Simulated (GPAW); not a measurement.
# Cost against accuracy in the optics of TePb

Settings are changed, step by step, from a base run on TePb.

Main program and level: GPAW 26.7.0; DFT, LDA, plane-wave PAW (GPAW data sets), scalar-relativistic, RPA, optical limit.

## 1. The structure

It takes space group Fm-3m (No. 225, cubic). Conventional cell: a = 6.462 Å, b = 6.462 Å, c = 6.462 Å, α = 90.00°, β = 90.00°, γ = 90.00°. Pb has 6 Te at 3.23 Å nearest. Te has 6 Pb at 3.23 Å nearest. Farther neighbours and most contacts between anions are not listed.

Coordinates:

```cif
data_structure
_symmetry_space_group_name_H-M 'P 1'
_symmetry_Int_Tables_number 1
_cell_length_a 4.5693
_cell_length_b 4.5693
_cell_length_c 4.5693
_cell_angle_alpha 60.000
_cell_angle_beta 60.000
_cell_angle_gamma 60.000
_cell_volume 67.46
loop_
_atom_site_label
_atom_site_type_symbol
_atom_site_fract_x
_atom_site_fract_y
_atom_site_fract_z
_atom_site_occupancy
Pb1 Pb 0.00000 0.00000 0.00000 1
Te2 Te 0.50000 0.50000 0.50000 1
```

## 2. Bands for the response

At the fixed density, many empty bands are solved on the mesh of the response, since the spectrum sums over them.

This step: DFT, LDA, plane-wave PAW (GPAW data sets), scalar-relativistic, bands at fixed density (GPAW 26.7.0).

The input, nscf.py:

```python
from ase.dft.bandgap import bandgap
from gpaw import GPAW, FermiDirac

calc = GPAW('gs.gpw').fixed_density(kpts={'size': (9, 9, 9), 'gamma': True}, nbands=66, convergence={'bands': 60},
                                    occupations=FermiDirac(0.001), txt='nscf.txt')
print('gap (eV)', bandgap(calc, output=None)[0])
print('direct gap (eV)', bandgap(calc, direct=True, output=None)[0])
print('top band over the Fermi level (eV)', min(calc.get_eigenvalues(kpt=k)[59] for k in range(len(calc.get_ibz_k_points()))) - calc.get_fermi_level())
calc.write('full.gpw', mode='all')
```

Run with:

```
> OMP_NUM_THREADS=1 python nscf.py
```

Numbers of over 12 decimals in the logs are rounded to 6 here.

Log:

```text
Diagonalizing LCAO Hamiltonian
Converting LCAO to pw mode
convergence criteria:
- Maximum integral of absolute [eigenst]ate change: 4e-08 eV^2 / valence electron
maximum number of iterations: 150

SCF iterations
|iter     |      energy | eigst |  dens |
|iter:   1||             | +3.96 |       |
|iter:   2||             | +2.73 |       |
|iter:   3||             | +1.65 |       |
[...]
|iter:  17||             | -7.05 |       |
|iter:  18||             | -7.32 |       |
|iter:  19||             | -7.57c|       |
SCF steps: 19
  __  _  _
 | _ |_)|_||  |
 |__||  | ||/\| - 26.7.0

Versions:
  Python: 3.12.14
  ASE:    3.29.0
  Numpy:  2.5.5
  Scipy:  1.18.1
  Libxc:  7.0.0

Input parameters:
  mode=PW(ecut=500.0),
  convergence={'bands': 60},
  gpts=array([24, 24, 24]),
  kpts=MonkhorstPack(size=(9, 9, 9), gamma=True),
  maxiter=150,
  nbands=66,
  occupations=Occupations(name='fermi-dirac', width=0.001, fixmagmom=False),
  parallel={},
  xc=XC(name='LDA')

--- standard output ---
gap (eV) 0.811050
direct gap (eV) 0.811050
top band over the Fermi level (eV) 36.867654
```

Elapsed: 2.2 min, on 1 thread of Arm Neoverse V1, shared host; peak memory 0.22 GiB.

Read-outs, printed or worked out from the files:

* gap on the k-mesh: 0.8111 eV
* direct gap on the mesh: 0.8111 eV

## 3. Dielectric function, RPA

Transitions between filled and empty bands, summed over the zone, give the optical response, so mesh, band count and broadening shape it.

The induced potential is part of this response.

This step: DFT, LDA, plane-wave PAW (GPAW data sets), scalar-relativistic, RPA, optical limit (GPAW 26.7.0).

The input, df.py:

```python
from gpaw.response.df import DielectricFunction

df = DielectricFunction('full.gpw', frequencies={'type': 'nonlinear', 'domega0': 0.03, 'omega2': 8},
                        ecut=50,
                        eta=0.15,
                        nbands=60,
                        txt='df.txt')
for direction in ['x']:
    df.get_dielectric_function(xc='RPA', direction=direction, filename=f'df_{direction}.csv')
```

Run with:

```
> OMP_NUM_THREADS=1 python df.py
```

Log:

```text
Using integrator: PointIntegrator
NonLinearFrequencyDescriptor(from 0.000 to 58.991 eV, 486 points)
Nonperiodic BCs:  [False False False]
Using integrator: PointIntegrator
NonLinearFrequencyDescriptor(from 0.000 to 58.991 eV, 486 points)
Nonperiodic BCs:  [False False False]

Calculating chi0 body with:
    Ground state adapter containing:
    Number of spins: 1
    Number of kpoints: 729
    Number of irreducible kpoints: 35
    Number of completely occupied states: 10
    Number of partially occupied states: 10

    Linear response parametrization:
    q_c: [0.0, 0.0, 0.0]
[...]
Calculating chi0 optical extensions with:
    Ground state adapter containing:
    Number of spins: 1
    Number of kpoints: 729
    Number of irreducible kpoints: 35
    Number of completely occupied states: 10
    Number of partially occupied states: 10

    Linear response parametrization:
    Number of frequency points: 486
    Planewave cutoff: 50.0
    Number of bands: 60
    Number of planewaves: 59
    Broadening (eta): 0.15
Integrating chi0 head and wings.

Symmetries of q_c:
    Direct symmetries (Uq -> q): 48
    Indirect symmetries (TUq -> q): 0
In total 48 allowed symmetries.

35 groups of equivalent kpoints. 95.198903% reduction.

Integral kind: spectral function wings
```

Wall time 16 s (1 thread); peak memory 0.31 GiB.

This step gave:

```
electronic dielectric constant ε∞, mean over x, y and z (by symmetry where fewer were run) : 29.16
```

Sum at mesh points, not converged in k; values under the direct gap are tails of Lorentzian lines. Im ε, E ∥ x against photon energy; read off at these points:

photon energy (eV), Im ε, E ∥ x and a bar:
```
     0.00        0.0 
     0.50        1.6 #
     1.00        6.8 ###
     1.50       31.4 ##############
     1.80       69.0 ##############################
     2.00       52.8 #######################
     2.50       27.2 ############
     3.00       10.8 #####
     3.50        7.0 ###
     4.00        3.7 ##
     4.50        2.8 #
     5.00        1.8 #
     5.50        2.1 #
     6.00        2.9 #
     6.50        3.0 #
     7.00        3.8 ##
     7.50        3.0 #
     8.00        2.2 #
     8.50        1.6 #
     9.00        1.6 #
     9.50        1.1 
    10.00        1.3 #
    10.50        1.0 
    11.00        1.0 
    11.50        0.8 
    12.00        0.7 
    12.50        0.6 
    13.00        0.5 
    13.50        0.6
```

The Im ε, E ∥ x has its highest peak at 1.80 eV. 

## 4. Scissors of 0.4 eV

The gap is opened by hand; the transitions move up and the static response falls.

Changes to df.py since step 3:

```diff
@@ -6,2 +6,3 @@
                         nbands=60,
+                        eshift=0.4,
                         txt='df.txt')
```

Run with:

```
> OMP_NUM_THREADS=1 python df.py
```

Log:

```text
Using integrator: PointIntegrator
NonLinearFrequencyDescriptor(from 0.000 to 58.991 eV, 486 points)
Nonperiodic BCs:  [False False False]
Using integrator: PointIntegrator
NonLinearFrequencyDescriptor(from 0.000 to 58.991 eV, 486 points)
Nonperiodic BCs:  [False False False]

Calculating chi0 body with:
    Ground state adapter containing:
    Number of spins: 1
    Number of kpoints: 729
    Number of irreducible kpoints: 35
    Number of completely occupied states: 10
    Number of partially occupied states: 10

    Linear response parametrization:
    q_c: [0.0, 0.0, 0.0]
[...]
Calculating chi0 optical extensions with:
    Ground state adapter containing:
    Number of spins: 1
    Number of kpoints: 729
    Number of irreducible kpoints: 35
    Number of completely occupied states: 10
    Number of partially occupied states: 10

    Linear response parametrization:
    Number of frequency points: 486
    Planewave cutoff: 50.0
    Number of bands: 60
    Number of planewaves: 59
    Broadening (eta): 0.15
Integrating chi0 head and wings.

Symmetries of q_c:
    Direct symmetries (Uq -> q): 48
    Indirect symmetries (TUq -> q): 0
In total 48 allowed symmetries.

35 groups of equivalent kpoints. 95.198903% reduction.

Integral kind: spectral function wings
```

It took 19 s on 1 thread; peak memory 0.31 GiB.

This step gave:

| Quantity | Value |
| --- | --- |
| electronic dielectric constant ε∞, mean over x, y and z (by symmetry where fewer were run) | 24.51 |

The runs together. The Im ε by photon energy; read off at these points:

| photon energy (eV) | base run | scissors of 0.4 eV |
| --- | --- | --- |
| 0.00 | 0 | 0 |
| 0.50 | 1.56 | 0.746 |
| 1.00 | 6.77 | 2.38 |
| 1.50 | 31.4 | 10.5 |
| 1.80 | 69.0 | 24.9 |
| 2.00 | 52.8 | 44.6 |
| 2.21 | 49.0 | 69.6 |
| 2.50 | 27.2 | 49.8 |
| 3.00 | 10.8 | 22.0 |
| 3.50 | 6.97 | 10.3 |
| 4.00 | 3.70 | 6.62 |
| 4.50 | 2.76 | 3.97 |
| 5.00 | 1.82 | 2.53 |
| 5.50 | 2.11 | 1.90 |
| 6.00 | 2.88 | 2.25 |
| 6.50 | 2.98 | 3.27 |
| 7.00 | 3.82 | 3.19 |
| 7.50 | 3.03 | 3.78 |
| 8.00 | 2.19 | 2.65 |
| 8.50 | 1.55 | 2.05 |
| 9.00 | 1.57 | 1.57 |
| 9.50 | 1.05 | 1.54 |
| 10.00 | 1.34 | 1.12 |
| 10.50 | 0.984 | 1.25 |
| 11.00 | 1.04 | 0.985 |
| 11.50 | 0.763 | 0.929 |
| 12.00 | 0.708 | 0.716 |
| 12.50 | 0.575 | 0.759 |
| 13.00 | 0.467 | 0.560 |
| 13.50 | 0.563 | 0.457 |

ε∞ goes from 29.2 to 24.5, at about the same cost with the bands' step included (this step alone took 19 s, against 16 s).

The Im ε (base run) has its highest peak at 1.80 eV. 

## 5. Scissors of 0.8 eV

Changes to df.py since step 4:

```diff
@@ -6,3 +6,3 @@
                         nbands=60,
-                        eshift=0.4,
+                        eshift=0.8,
                         txt='df.txt')
```

Run with:

```
> OMP_NUM_THREADS=1 python df.py
```

Log:

```text
Using integrator: PointIntegrator
NonLinearFrequencyDescriptor(from 0.000 to 58.991 eV, 486 points)
Nonperiodic BCs:  [False False False]
Using integrator: PointIntegrator
NonLinearFrequencyDescriptor(from 0.000 to 58.991 eV, 486 points)
Nonperiodic BCs:  [False False False]

Calculating chi0 body with:
    Ground state adapter containing:
    Number of spins: 1
    Number of kpoints: 729
    Number of irreducible kpoints: 35
    Number of completely occupied states: 10
    Number of partially occupied states: 10

    Linear response parametrization:
    q_c: [0.0, 0.0, 0.0]
[...]
Calculating chi0 optical extensions with:
    Ground state adapter containing:
    Number of spins: 1
    Number of kpoints: 729
    Number of irreducible kpoints: 35
    Number of completely occupied states: 10
    Number of partially occupied states: 10

    Linear response parametrization:
    Number of frequency points: 486
    Planewave cutoff: 50.0
    Number of bands: 60
    Number of planewaves: 59
    Broadening (eta): 0.15
Integrating chi0 head and wings.

Symmetries of q_c:
    Direct symmetries (Uq -> q): 48
    Indirect symmetries (TUq -> q): 0
In total 48 allowed symmetries.

35 groups of equivalent kpoints. 95.198903% reduction.

Integral kind: spectral function wings
```

The job ended after 18 s (1 thread; peak memory 0.31 GiB).

Read-outs, printed or worked out from the files:

```
electronic dielectric constant ε∞, mean over x, y and z (by symmetry where fewer were run) : 21.27
main peak of Im epsilon, first axis                                                        : 2.620 eV
```

The runs together. Im ε against photon energy; read off at these points:

| photon energy (eV) | base run | scissors of 0.8 eV |
| --- | --- | --- |
| 0.00 | 0 | 0 |
| 0.50 | 1.56 | 0.432 |
| 1.00 | 6.77 | 1.13 |
| 1.50 | 31.4 | 3.28 |
| 1.80 | 69.0 | 7.08 |
| 2.00 | 52.8 | 16.7 |
| 2.50 | 27.2 | 57.7 |
| 2.62 | 20.8 | 70.2 |
| 3.00 | 10.8 | 49.7 |
| 3.50 | 6.97 | 16.9 |
| 4.00 | 3.70 | 9.67 |
| 4.50 | 2.76 | 5.61 |
| 5.00 | 1.82 | 3.85 |
| 5.50 | 2.11 | 2.33 |
| 6.00 | 2.88 | 2.12 |
| 6.50 | 2.98 | 2.61 |
| 7.00 | 3.82 | 3.53 |
| 7.50 | 3.03 | 3.57 |
| 8.00 | 2.19 | 3.55 |
| 8.50 | 1.55 | 2.34 |
| 9.00 | 1.57 | 1.81 |
| 9.50 | 1.05 | 1.62 |
| 10.00 | 1.34 | 1.47 |
| 10.50 | 0.984 | 1.25 |
| 11.00 | 1.04 | 1.20 |
| 11.50 | 0.763 | 1.07 |
| 12.00 | 0.708 | 0.839 |
| 12.50 | 0.575 | 0.676 |
| 13.00 | 0.467 | 0.790 |
| 13.50 | 0.563 | 0.579 |

ε∞ goes from 29.2 to 21.3, at about the same cost with the bands' step included (this step alone took 18 s, against 16 s).

The Im ε (base run) has its highest peak at 1.80 eV. 

## 6. Scissors of 1.2 eV

A scissors shift moves all empty bands up rigidly, as a cheap stand-in for the quasiparticle correction.

Changes to df.py since step 5:

```diff
@@ -6,3 +6,3 @@
                         nbands=60,
-                        eshift=0.8,
+                        eshift=1.2,
                         txt='df.txt')
```

Run with:

```
> OMP_NUM_THREADS=1 python df.py
```

Log:

```text
Using integrator: PointIntegrator
NonLinearFrequencyDescriptor(from 0.000 to 58.991 eV, 486 points)
Nonperiodic BCs:  [False False False]
Using integrator: PointIntegrator
NonLinearFrequencyDescriptor(from 0.000 to 58.991 eV, 486 points)
Nonperiodic BCs:  [False False False]

Calculating chi0 body with:
    Ground state adapter containing:
    Number of spins: 1
    Number of kpoints: 729
    Number of irreducible kpoints: 35
    Number of completely occupied states: 10
    Number of partially occupied states: 10

    Linear response parametrization:
    q_c: [0.0, 0.0, 0.0]
[...]
Calculating chi0 optical extensions with:
    Ground state adapter containing:
    Number of spins: 1
    Number of kpoints: 729
    Number of irreducible kpoints: 35
    Number of completely occupied states: 10
    Number of partially occupied states: 10

    Linear response parametrization:
    Number of frequency points: 486
    Planewave cutoff: 50.0
    Number of bands: 60
    Number of planewaves: 59
    Broadening (eta): 0.15
Integrating chi0 head and wings.

Symmetries of q_c:
    Direct symmetries (Uq -> q): 48
    Indirect symmetries (TUq -> q): 0
In total 48 allowed symmetries.

35 groups of equivalent kpoints. 95.198903% reduction.

Integral kind: spectral function wings
```

Wall time 15 s (1 thread); peak memory 0.31 GiB.

Read-outs, printed or worked out from the files:

* electronic dielectric constant ε∞, mean over x, y and z (by symmetry where fewer were run): 18.83
* main peak of Im epsilon, first axis: 3.019 eV

The runs together. Im ε against photon energy; read off at these points:

| photon energy (eV) | base run | scissors of 1.2 eV |
| --- | --- | --- |
| 0.00 | 0 | 0 |
| 0.50 | 1.56 | 0.276 |
| 1.00 | 6.77 | 0.663 |
| 1.50 | 31.4 | 1.44 |
| 1.80 | 69.0 | 2.59 |
| 2.00 | 52.8 | 4.36 |
| 2.50 | 27.2 | 22.4 |
| 3.00 | 10.8 | 69.5 |
| 3.50 | 6.97 | 42.9 |
| 4.00 | 3.70 | 13.5 |
| 4.50 | 2.76 | 8.60 |
| 5.00 | 1.82 | 4.64 |
| 5.50 | 2.11 | 3.35 |
| 6.00 | 2.88 | 2.15 |
| 6.50 | 2.98 | 2.18 |
| 7.00 | 3.82 | 2.88 |
| 7.50 | 3.03 | 3.47 |
| 8.00 | 2.19 | 3.67 |
| 8.50 | 1.55 | 3.38 |
| 9.00 | 1.57 | 2.15 |
| 9.50 | 1.05 | 1.65 |
| 10.00 | 1.34 | 1.69 |
| 10.50 | 0.984 | 1.31 |
| 11.00 | 1.04 | 1.40 |
| 11.50 | 0.763 | 1.18 |
| 12.00 | 0.708 | 1.18 |
| 12.50 | 0.575 | 0.782 |
| 13.00 | 0.467 | 0.695 |
| 13.50 | 0.563 | 0.768 |

ε∞ goes from 29.2 to 18.8, at about the same cost with the bands' step included (this step alone took 15 s, against 16 s).

The Im ε (base run) has its highest peak at 1.80 eV. 

(Continued in part 2 of 2.)

[Machine, clock and banner lines and Python warnings are left out of the logs.]

[Logs are printed without paths, hosts, clocks, repeated set-up lines and the standing remarks that a program may print on its own settings, such as how far it seeks lower states.]

[Hosts, paths, dates, database ids (printed as entryN), source tags and the programs' standing remarks are cut or masked in the printed files.]
